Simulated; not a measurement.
## KI (Pm-3m): from the cell to its phonons

Task: relax KI (Pm-3m), then find its harmonic phonons.

Main program and level: unnamed code; DFT LDA, scalar-relativistic, plane waves, PAW; PAW set soft_1.

## 1. Set-up

The structure is cubic, space group Pm-3m (No. 221). Conventional cell: a = 4.291 Å, b = 4.291 Å, c = 4.291 Å, α = 90.00°, β = 90.00°, γ = 90.00°. Nearest to K lie 8 I at 3.72 Å. Nearest to I lie 8 K at 3.72 Å. Farther neighbours and most contacts between anions are not listed.

## 2. Bringing the structure to rest

Harmonic phonons are second derivatives at a point where the forces vanish, and they are wanted at zero stress, so atoms and cell are relaxed first.

The input, input.yaml:

```yaml
crystal:
  lattice:
    - [4.29119666, 0.0, 0.0]
    - [0.0, 4.29119666, 0.0]
    - [0.0, 0.0, 4.29119666]
  atoms:
    - { symbol: K, position: [0.0, 0.0, 0.0] }
    - { symbol: I, position: [0.5, 0.5, 0.5] }
kpoints:
  mp_grid: { grid: [6, 6, 6] }
hamiltonian:
  xc: lda
  pseudopotentials: { kind: paw, paw: { folder: soft_1 }, xc_functional: pbe }
scf:
  occupations: { method: gaussian, width: 0.02 }
output:
  forces: true
  stress: true
  eigenvalues: true
  write_density: true
  write_potential: true
  elf: true
  volumetric_format: npy
relax:
  adjacent_minimum: "off"
  f_tol: 0.005
  max_steps: 80
  cell: { stress_tol: 0.05 }
```

Launch:

```bash
$ dft run input.yaml --threads 4 --pin off --max-ram 10240MiB --backend cpu --events-out ev --progress --plain --runs-dir out
```

Numbers of over 12 decimals in the logs are rounded to 6 here.

Log:

```text
Engine: dft, aarch64-unknown-linux-gnu
Pseudopotentials: kind: paw
Pseudopotential: K, paw, valence charge 9, recommended cutoff 420 eV (normal), soft_1/K.paw
Pseudopotential: I, paw, valence charge 17, recommended cutoff 420 eV (normal), soft_1/I.paw
Functional definition: SPW92
  exchange = slater_x
  correlation = pw_c
Crystal: 2 atoms, lattice volume = 79.020 Å³
Basis set: ecut = 420 eV, 1551 PW (Γ)
Bands: 17, of which v1, the nominal top of the filled ones, is band 13 counted from 1 (12 counted from 0)
Symmetry: 48 space group operations
Space group: Pm-3m (ITA 221), of the structure as read, at distance tolerance 4.3e-5 Å
k-points: 20 of 216
Non-local potential: K, projectors of the file, l = 0: 3, l = 1: 2, l = 2: 2
Non-local potential: I, projectors of the file, l = 0: 2, l = 1: 2, l = 2: 2, l = 3: 1
PAW form: soft (Blöchl's): semilocal exchange-correlation on the pseudo side does not see the compensation charge
PAW frozen core: K, regenerated for the run's functional, and the local potential with it (the file was generated under x = pbe(κ = 0.804, μ = 0.219515), c = pbe(β = 0.066725))
PAW frozen core: I, regenerated for the run's functional, and the local potential with it (the file was generated under x = pbe(κ = 0.804, μ = 0.219515), c = pbe(β = 0.066725))
PAW one-centre angular grid: K, 110 points (default); XC on 64 Gauss nodes
PAW one-centre angular grid: I, 590 points (default); XC on 64 Gauss nodes
Initial density: superposition of atomic densities (chi_scale 0.1, normalization cell, long waves kept (reshape's long-wave potential 0.00 eV rms))
Initial wavefunctions: pseudopotential atomic-orbital guess
Functional: x = slater, c = lda
SCF iter   1: F=—  HF=-8856.356991 eV  |F-HF|=—  |Δ(HF+E_count)|=         —  Δρ=4.38e-2  dr2=3.12e0  ethr=3.10e-3  ⟨swp⟩=6.8  Hψ=1988  notcnv=0
preconditioner: auto → Resta (q_TF=auto, 2.267 Å⁻¹)  ε∞=3.2  [insulator: Δε(μ)=1.478 eV  Ē_g=7.950 eV  σ=0.020 eV  W_gap=1.00  n_scr=18 (ndim 8)  ℏωp=11.8 eV  f_vac=0.000  D(μ)=0.00/eV (n_scr^D=0)  ε∞_Penn≈3.2]
SCF iter   2: F=—  HF=-8855.222136 eV  |F-HF|=—  |Δ(HF+E_count)|=    1.13e0  Δρ=1.43e-2  dr2=4.04e-1  ethr=3.10e-3  ⟨swp⟩=3.6  Hψ=835  notcnv=0
SCF iter   3: F=—  HF=-8855.062430 eV  |F-HF|=—  |Δ(HF+E_count)|=   1.60e-1  Δρ=4.80e-3  dr2=2.61e-2  ethr=1.55e-3  ⟨swp⟩=3.8  Hψ=674  notcnv=0
SCF iter   4: F=—  HF=-8855.058734 eV  |F-HF|=—  |Δ(HF+E_count)|=   3.70e-3  Δρ=1.43e-3  dr2=2.66e-3  ethr=1.01e-4  ⟨swp⟩=4.5  Hψ=680  notcnv=0
SCF iter   5: F=—  HF=-8855.057969 eV  |F-HF|=—  |Δ(HF+E_count)|=   7.65e-4  Δρ=2.62e-4  dr2=5.54e-5  ethr=1.02e-5  ⟨swp⟩=2.1  Hψ=682  notcnv=0
SCF iter   6: F=—  HF=-8855.058016 eV  |F-HF|=—  |Δ(HF+E_count)|=   4.70e-5  Δρ=4.92e-5  dr2=2.14e-6  ethr=2.13e-7  ⟨swp⟩=2.0  Hψ=420  notcnv=0
SCF iter   7: F=-8855.058017 eV  HF=-8855.058017 eV  |F-HF|=5.15e-9  |Δ(HF+E_count)|=   1.74e-6  Δρ=5.52e-6  dr2=3.36e-8  ethr=3.85e-10  ⟨swp⟩=9.4  Hψ=2947  notcnv=0
SCF 1 converged in 7 iterations: F = -8855.058017 eV  dr2 = 3.36e-8
  greatest PAW one-centre occupation: 0.999 electrons in one spin orbital (limit 2), on the I atom at site 1 (counted from 0), in its partial waves of l = 2
relax step   1: F+E_penalty+E_count = -8855.05801748 eV  Δ(F+E_penalty+E_count) = +0.000e0 eV  max|allowed force component| = 6.574e-31 eV/Å  Δτ_max = 0.0000 Å  P = -1.709 GPa  Ω = 79.020 Å³  (7 SCF iters, dr2 threshold 1.00e-7 eV, accepted)
Crystal: 2 atoms, lattice volume = 75.488 Å³
Basis set: ecut = 420 eV, 1419 PW (Γ)
Initial density: handed on by an earlier stage of this run
Initial wavefunctions: those handed on with the density
iter 1 solved again at ethr=1.25e-5 eV; its pass at ethr=3.10e-3 eV (dr2=3.24e-3 eV) is discarded
SCF iter   1: F=—  HF=-8855.092255 eV  |F-HF|=—  |Δ(HF+E_count)|=         —  Δρ=1.30e-3  dr2=3.62e-3  ethr=1.25e-5  ⟨swp⟩=2.1  Hψ=2590  notcnv=0
preconditioner: auto → Resta (q_TF=auto, 2.284 Å⁻¹)  ε∞=2.4  [insulator: Δε(μ)=3.044 eV  Ē_g=13.553 eV  σ=0.020 eV  W_gap=1.00  n_scr=18 (ndim 8)  ℏωp=16.0 eV  f_vac=0.030  D(μ)=0.00/eV (n_scr^D=0)  ε∞_Penn≈2.4]
SCF iter   2: F=—  HF=-8855.090886 eV  |F-HF|=—  |Δ(HF+E_count)|=   1.37e-3  Δρ=5.31e-4  dr2=5.73e-4  ethr=1.25e-5  ⟨swp⟩=2.8  Hψ=526  notcnv=0
SCF iter   3: F=—  HF=-8855.090630 eV  |F-HF|=—  |Δ(HF+E_count)|=   2.56e-4  Δρ=1.85e-4  dr2=3.88e-5  ethr=2.20e-6  ⟨swp⟩=2.5  Hψ=602  notcnv=0
SCF iter   4: F=—  HF=-8855.090616 eV  |F-HF|=—  |Δ(HF+E_count)|=   1.33e-5  Δρ=5.64e-5  dr2=3.30e-6  ethr=1.49e-7  ⟨swp⟩=2.8  Hψ=570  notcnv=0
SCF iter   5: F=-8855.090615 eV  HF=-8855.090615 eV  |F-HF|=3.93e-8  |Δ(HF+E_count)|=   1.21e-6  Δρ=8.78e-6  dr2=4.45e-8  ethr=7.69e-10  ⟨swp⟩=9.4  Hψ=2733  notcnv=0
SCF 2 converged in 5 iterations: F = -8855.090615 eV  dr2 = 4.45e-8
relax step   2: F+E_penalty+E_count = -8855.09061512 eV  Δ(F+E_penalty+E_count) = -3.260e-2 eV  max|allowed force component| = 4.602e-31 eV/Å  Δτ_max = 0.0000 Å  P = -1.194 GPa  Ω = 75.488 Å³  energy of the carried Pulay correction = +3.158e-4 eV  (5 SCF iters, dr2 threshold 2.00e-7 eV, accepted)
Crystal: 2 atoms, lattice volume = 68.420 Å³
Basis set: ecut = 420 eV, 1357 PW (Γ)
iter 1 solved again at ethr=4.91e-5 eV; its pass at ethr=3.10e-3 eV (dr2=1.28e-2 eV) is discarded
SCF iter   1: F=—  HF=-8855.117214 eV  |F-HF|=—  |Δ(HF+E_count)|=         —  Δρ=2.74e-3  dr2=1.34e-2  ethr=4.91e-5  ⟨swp⟩=2.0  Hψ=2667  notcnv=0
preconditioner: auto → Resta (q_TF=auto, 2.322 Å⁻¹)  ε∞=2.5  [insulator: Δε(μ)=3.284 eV  Ē_g=13.729 eV  σ=0.020 eV  W_gap=1.00  n_scr=18 (ndim 8)  ℏωp=16.8 eV  f_vac=0.017  D(μ)=0.00/eV (n_scr^D=0)  ε∞_Penn≈2.5]
SCF iter   2: F=—  HF=-8855.112143 eV  |F-HF|=—  |Δ(HF+E_count)|=   5.07e-3  Δρ=1.14e-3  dr2=2.25e-3  ethr=4.91e-5  ⟨swp⟩=3.0  Hψ=524  notcnv=0
SCF iter   3: F=—  HF=-8855.111144 eV  |F-HF|=—  |Δ(HF+E_count)|=   9.99e-4  Δρ=3.74e-4  dr2=1.37e-4  ethr=8.65e-6  ⟨swp⟩=2.5  Hψ=525  notcnv=0
SCF iter   4: F=—  HF=-8855.111110 eV  |F-HF|=—  |Δ(HF+E_count)|=   3.41e-5  Δρ=8.48e-5  dr2=5.80e-6  ethr=5.26e-7  ⟨swp⟩=2.2  Hψ=423  notcnv=0
SCF iter   5: F=-8855.111109 eV  HF=-8855.111109 eV  |F-HF|=7.62e-8  |Δ(HF+E_count)|=   1.61e-6  Δρ=1.40e-5  dr2=9.98e-8  ethr=7.69e-10  ⟨swp⟩=9.9  Hψ=2795  notcnv=0
SCF 3 converged in 5 iterations: F = -8855.111109 eV  dr2 = 9.98e-8
relax step   3: F+E_penalty+E_count = -8855.11110886 eV  Δ(F+E_penalty+E_count) = -2.049e-2 eV  max|allowed force component| = 1.446e-30 eV/Å  Δτ_max = 0.0000 Å  P = +0.461 GPa  Ω = 68.420 Å³  energy of the carried Pulay correction = +9.936e-4 eV  (5 SCF iters, dr2 threshold 2.00e-7 eV, accepted)
[...]
relax step   4: F+E_penalty+E_count = -8855.11317624 eV  Δ(F+E_penalty+E_count) = -2.067e-3 eV  max|allowed force component| = 1.446e-30 eV/Å  Δτ_max = 0.0000 Å  P = -0.000 GPa  Ω = 70.001 Å³  energy of the carried Pulay correction = +8.364e-4 eV  (5 SCF iters, dr2 threshold 2.00e-7 eV, accepted)
Initial wavefunctions: pseudopotential atomic-orbital guess (no wavefunctions were taken with the density)
iter 1 solved again at ethr=7.33e-7 eV; its pass at ethr=3.10e-3 eV (dr2=1.90e-4 eV) is discarded
SCF iter   1: F=—  HF=-8855.112361 eV  |F-HF|=—  |Δ(HF+E_count)|=         —  Δρ=9.91e-5  dr2=1.17e-6  ethr=7.33e-7  ⟨swp⟩=3.2  Hψ=2979  notcnv=0
preconditioner: auto → Resta (q_TF=auto, 2.313 Å⁻¹)  ε∞=2.5  [insulator: Δε(μ)=3.322 eV  Ē_g=13.687 eV  σ=0.020 eV  W_gap=1.00  n_scr=18 (ndim 8)  ℏωp=16.6 eV  f_vac=0.021  D(μ)=0.00/eV (n_scr^D=0)  ε∞_Penn≈2.5]
SCF iter   2: F=—  HF=-8855.112363 eV  |F-HF|=—  |Δ(HF+E_count)|=   1.60e-6  Δρ=4.85e-5  dr2=2.47e-7  ethr=4.50e-9  ⟨swp⟩=2.1  Hψ=563  notcnv=0
SCF iter   3: F=—  HF=-8855.112363 eV  |F-HF|=—  |Δ(HF+E_count)|=   1.22e-7  Δρ=7.42e-6  dr2=5.33e-9  ethr=9.48e-10  ⟨swp⟩=2.6  Hψ=553  notcnv=0
SCF iter   4: F=—  HF=-8855.112363 eV  |F-HF|=—  |Δ(HF+E_count)|=   5.18e-9  Δρ=5.07e-7  dr2=1.41e-10  ethr=2.05e-11  ⟨swp⟩=2.0  Hψ=544  notcnv=0
SCF iter   5: F=-8855.112363 eV  HF=-8855.112363 eV  |F-HF|=3.64e-12  |Δ(HF+E_count)|=  2.18e-11  Δρ=7.99e-8  dr2=5.65e-12  ethr=1.00e-12  ⟨swp⟩=7.7  Hψ=1759  notcnv=0
SCF 5 converged in 5 iterations: F = -8855.112363 eV  dr2 = 5.65e-12
relax step   5: F+E_penalty+E_count = -8855.11236285 eV  Δ(F+E_penalty+E_count) = +8.134e-4 eV  max|allowed force component| = 3.155e-30 eV/Å  Δτ_max = 0.0000 Å  P = -0.002 GPa  Ω = 70.001 Å³  stress off target by 2.31e-3 GPa  SCF on the basis re-selected at this cell (its energy is not comparable with the rows above)  (5 SCF iters)
basis re-selected at this cell: Δ(F+E_penalty+E_count) = +8.134e-4 eV, ΔP = -0.002 GPa vs the last step (what re-selecting the basis moved, of the pressure what is left beyond the Pulay correction that the steps carried, after the strain that the cell walked since its last selection, with what the two solves' SCF thresholds leave and, on support functions, any second-order correction that the steps lacked; it is no m [...]
SCF converged after 5 iterations
Free energy (F): -8855.112363 eV
Harris-Foulkes:  -8855.112363 eV  (|F-HF|=3.64e-12)
Internal energy: -8855.112363 eV  (E = F + TS)
E sigma→0 (E₀):  -8855.112363 eV
Fermi energy:    6.555372 eV
--- Per-component energies (eV) ---
  E_band       = -471.523943
  E_kinetic    = 415.291833
  E_local      = -2684.487541  (includes V_loc(G=0)·N_el)
  E_nonlocal   = 138.053987
  E_hartree    = 1150.393652
  E_xc         = -241.229031
  E_vxc        = -276.015386  (∫ρ·V_xc dr)
  E_paw        = -5371.497151  (= ΣΔE_a)
  E_vpaw       = -365.151798  (= ΣTr[D̂ρ^β])
  E_aug_tail   = -0.002457  (compensation charges beyond the density's cutoff)
  E_ewald      = -2262.674346
  E_core_change = 1.038691  (= ΣΔE_core)
  E_smearing   = -0.000000  (= −TS)
  E_closure    = 0.000000  (closes the sum)
  Σ components = -8855.112363   (vs F -8855.112363, Δ=0.00e0)
--- Forces (eV/Å), atoms counted from 1 ---
  atom   1  K     -0.00000000    -0.00000000    -0.00000000
  atom   2  I      0.00000000     0.00000000    -0.00000000
  max |Σ_I F_I| component: 2.10e-30 eV/Å
--- Stress (GPa, compression-positive) ---
       -0.002313      -0.000000      -0.000000
       -0.000000      -0.002313       0.000000
       -0.000000       0.000000      -0.002313
  P = ⅓ Tr σ = -0.0023 GPa (-0.023 kbar)
--- Band table (eV; the first three rows and the last of 20) ---
  k-point 0: bands = [... 9 lower, -6.7256, 4.4543, 4.4543, 4.4543, 8.2161, 9.1789, 9.1789, 13.2543]
  k-point 1: bands = [... 9 lower, -6.5784, 3.6343, 4.4678, 4.4678, 8.8263, 9.3933, 10.0527, 13.1611]
  k-point 2: bands = [... 9 lower, -6.3186, 2.5132, 4.4938, 4.4938, 9.7925, 10.0129, 11.7099, 12.8071]
  k-point 19: bands = [... 9 lower, -6.0065, 2.8042, 2.8042, 2.8042, 10.3879, 10.3879, 10.3879, 13.9784]
--- Relaxed structure (4 steps of the walk, 4 accepted, 1 SCFs on fresh bases) ---
  F+E_penalty+E_count = -8855.11236285 eV   max|allowed force component| = 3.155e-30 eV/Å   (the final SCF, on the basis selected at the relaxed cell)
  cell:  # Å, volume = 70.0007 Å³
    - [4.121298, 0, 0]
    - [0, 4.121298, 0]
    - [0, 0, 4.121298]
  atoms:
    - { symbol: K, position: [0.0, 0, 0] }
    - { symbol: I, position: [0.500000, 0.500000, 0.500000] }
```

It took 2.9 s on 4 threads of Arm Neoverse V1, shared host; peak memory 0.4 GiB.

Step by step:

```tsv
step	energy less that of the first step (eV)	largest force component (eV/Å)	pressure (GPa)	volume (Å³)
1	0.0000	0.0000	-1.71	79.02
2	-0.0326	0.0000	-1.19	75.49
3	-0.0531	0.0000	0.46	68.42
4	-0.0552	0.0000	0.00	70.00
5*	-0.0543	0.0000	0.00	70.00
```

Relaxation steps marked * repeat the geometry before them on a plane-wave basis chosen anew for their cell, so energy and pressure can jump there.

The run keeps the 48 symmetry operations that it works with, so distortions that break them were not tested.

```tsv
conventional cell, symmetrised	before	after	change
a (Å)	4.291	4.121	-4.0 %
b (Å)	4.291	4.121	-4.0 %
c (Å)	4.291	4.121	-4.0 %
volume (Å³/atom)	39.51	35.00	-11.4 %
```

Final coordinates:

```xyz
2
Lattice="4.1213 0.0000 0.0000 0.0000 4.1213 0.0000 0.0000 0.0000 4.1213" Properties=species:S:1:pos:R:3 pbc="T T T"
K     0.0000    0.0000    0.0000
I     2.0606    2.0606    2.0606
```

This step gave:

| Item | Value |
| --- | --- |
| pressure | -0.002313 GPa |
| gap on the k-mesh | 3.322 eV |
| volume per atom | 35.00 Å³ |
| direct gap on mesh | 3.532 eV |

Valence density in the ac plane at fractional y = 0.000, with atoms of K within 0.2 Å of it. It is the smooth field of the valence electrons, not physical close to the nuclei.

Ten even steps from '_' (0.0 e/Å³) to '@' (4.3 e/Å³), each cell a mean:
```
@@%%==..______________..++%%
**++::________________..--++
::..____________________....
____________________________
____________________________
____________________________
____________________________
____________________________
____________________________
____________________________
....______________________..
==--..__________________::==
@@##--..______________..++%%
@@@@==..______________::**@@
```
Columns run along a (4.1 Å), rows up along c (4.1 Å). Atoms in or near the plane, at fractional coordinates: K at (0.00, 0.00).

Electrostatic potential energy in the ac plane at fractional y = 0.000, with atoms of K within 0.2 Å of it. With pseudopotentials it is smooth inside the atoms' cores, unlike the true potential.

Ten even steps from '0' (-39 eV) to '9' (10 eV), each cell a mean:
```
00378999998610
12589999998741
56889999999876
88999999999988
99999999999999
99999999999999
99999999999999
99999999999999
99999999999999
89999999999998
67899999999887
23689999999853
00379999998620
00268999998510
```
Columns run along a (4.1 Å; values clipped at the 3rd and 97th percentile), rows up along c (4.1 Å). Atoms in or near the plane, at fractional coordinates: K at (0.00, 0.00).

ELF in the ac plane at fractional y = 0.000, with atoms of K within 0.2 Å of it. It is the smooth field of the valence electrons, not physical close to the nuclei.

Ten even steps from '0' (0.01) to '9' (0.87), each cell a mean:
```
89983000005999
99961000003799
98620000000379
65200000000035
00000000000000
00000000000000
00000000000000
00000000000000
00000000000000
32000000000013
88510000000268
99850000002699
89982000005899
68983000006998
```
Columns run along a (4.1 Å), rows up along c (4.1 Å). Atoms in or near the plane, at fractional coordinates: K at (0.00, 0.00).

In this step the volume went from 39.51 to 35.00 Å³/atom.

## 3. Bringing the structure to rest

The relaxation is repeated from its end on the same settings, as a check that it has come to rest.

input.yaml, as its differences from that of step 2:

```diff
@@ -2,5 +2,5 @@
   lattice:
-    - [4.29119666, 0.0, 0.0]
-    - [0.0, 4.29119666, 0.0]
-    - [0.0, 0.0, 4.29119666]
+    - [4.1212984288, 0.0, 0.0]
+    - [0.0, 4.1212984288, 0.0]
+    - [0.0, 0.0, 4.1212984288]
   atoms:
```

Log:

```text
[...]
Crystal: 2 atoms, lattice volume = 70.001 Å³
Basis set: ecut = 420 eV, 1357 PW (Γ)
Bands: 17, of which v1, the nominal top of the filled ones, is band 13 counted from 1 (12 counted from 0)
Symmetry: 48 space group operations
[...]
k-points: 20 of 216
[...]
k-point 19: bands = [... 9 lower, -6.0065, 2.8042, 2.8042, 2.8042, 10.3879, 10.3879, 10.3879, 13.9784]
--- Relaxed structure (1 steps of the walk, 1 accepted, 1 SCFs on fresh bases) ---
[...]
cell:  # Å, volume = 70.0007 Å³
    - [4.1212984288, 0.0, 0.0]
    - [0.0, 4.1212984288, 0.0]
    - [0.0, 0.0, 4.1212984288]
  atoms:
    - { symbol: K, position: [0.0, 0.0, 0.0] }
    - { symbol: I, position: [0.5, 0.5, 0.5] }
[key lines of the parts left out:]
SCF converged after 5 iterations
Free energy (F): -8855.112363 eV
Fermi energy:    6.555371 eV
P = ⅓ Tr σ = -0.0023 GPa (-0.023 kbar)
```

The job ended after 1.2 s (4 threads; peak memory 0.39 GiB).

Little changed from the start: no atom moved by 0.005 Å and no cell edge by 0.1 %.

Numbers from this step:

| Item | Value |
| --- | --- |
| pressure | -0.002315 GPa |

In this step the volume went from 35.00 to 35.00 Å³/atom.

(Part 1 of 3 ends here.)

[Logs are printed without paths, hosts, clocks, repeated set-up lines and the standing remarks that a program may print on its own settings, such as how far it seeks lower states.]

[Hosts, paths, dates, database ids (printed as entryN), source tags and the programs' standing remarks are cut or masked in the printed files.]
